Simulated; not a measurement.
# Cs2NaFeCl6: which shell does photoemission see at 21.2 and 40.8 eV? (PBE)

The valence band of Cs2NaFeCl6 mixes several shells. Work out by hand which one leads the spectrum's area at each photon energy.

Filled states come from the projected DOS of the program (PBE, plane waves); cross sections σ and asymmetry parameters β are those of free atoms in a Dirac–Hartree–Slater calculation. A shell's area is states × σ × angular factor, which is 1 − β·P₂(cos θ)/2 for unpolarised light, with θ = 45° from the beam and P₂ = 0.250.

**At 21.2 eV** (states counted from 11.2 eV below the zero; other shells add 0.057 to the products' sum of 113):

| shell | filled states a cell | cross section (Mb an electron) | β | angular factor | product | share by hand (%) | share in the simulated spectrum (%) |
| --- | --- | --- | --- | --- | --- | --- | --- |
| Cs 5p | 11.51 | 4.07 | 1.86 | 0.77 | 35.9 | 32 | 32 |
| Fe 3d | 6.05 | 0.892 | -0.18 | 1.02 | 5.52 | 5 | 5 |
| Cl 3s | 0.26 | 0 | 0.00 | 1.00 | 0 | 0 | 0 |
| Cl 3p | 33.67 | 2.72 | 1.77 | 0.78 | 71.4 | 63 | 63 |
| Na 2p | 0.00 | 0 | 0.00 | 1.00 | 0 | 0 | 0 |

**At 40.8 eV** (states counted from 23.6 eV below the zero; other shells add 0.19 to the products' sum of 22.3):

```
shell  filled states a cell  cross section (Mb an electron)      β  angular factor  product  share by hand (%)  share in the simulated spectrum (%)
Cs 5p                 11.53                           0.329   1.52            0.81     3.07                 14                                   14
Fe 3d                  6.15                            1.46   0.20            0.98     8.73                 39                                   39
Cl 3s                 11.48                           0.186   2.00            0.75      1.6                  7                                    7
Cl 3p                 33.73                            0.12  -0.21            1.03     4.16                 19                                   19
Na 2p                  5.99                           0.739  -0.23            1.03     4.55                 20                                   20
```

Cl 3p leads at 21.2 eV and Fe 3d at 40.8 eV. Between the two energies σ of Cl 3p changes by a factor 0.044 and that of Fe 3d by 1.6, so their ratio moves 37-fold in favour of the second. The simulated spectrum uses the same rule on the energy-resolved DOS, so the two share columns agree within a few points.

Only crystals where the two columns agree within 4 points and the lead is clear are worked in this form. Free-atom cross sections ignore the solid's final states, no escape depth or background enters, and the count of states a shell hangs on the projection.

Cost of the run (SCF, bands and DOS, PBE, spin-polarised, Cs2NaFeCl6, 10 atoms, k-mesh 4×4×4, cutoff 420 eV, dense mesh 8×8×8): 37 s of wall time on 4 threads of Intel Xeon Platinum 8581C at 2.10GHz (Emerald Rapids), shared host.

[Logs are printed without paths, hosts, clocks, repeated set-up lines and the standing remarks that a program may print on its own settings, such as how far it seeks lower states.]
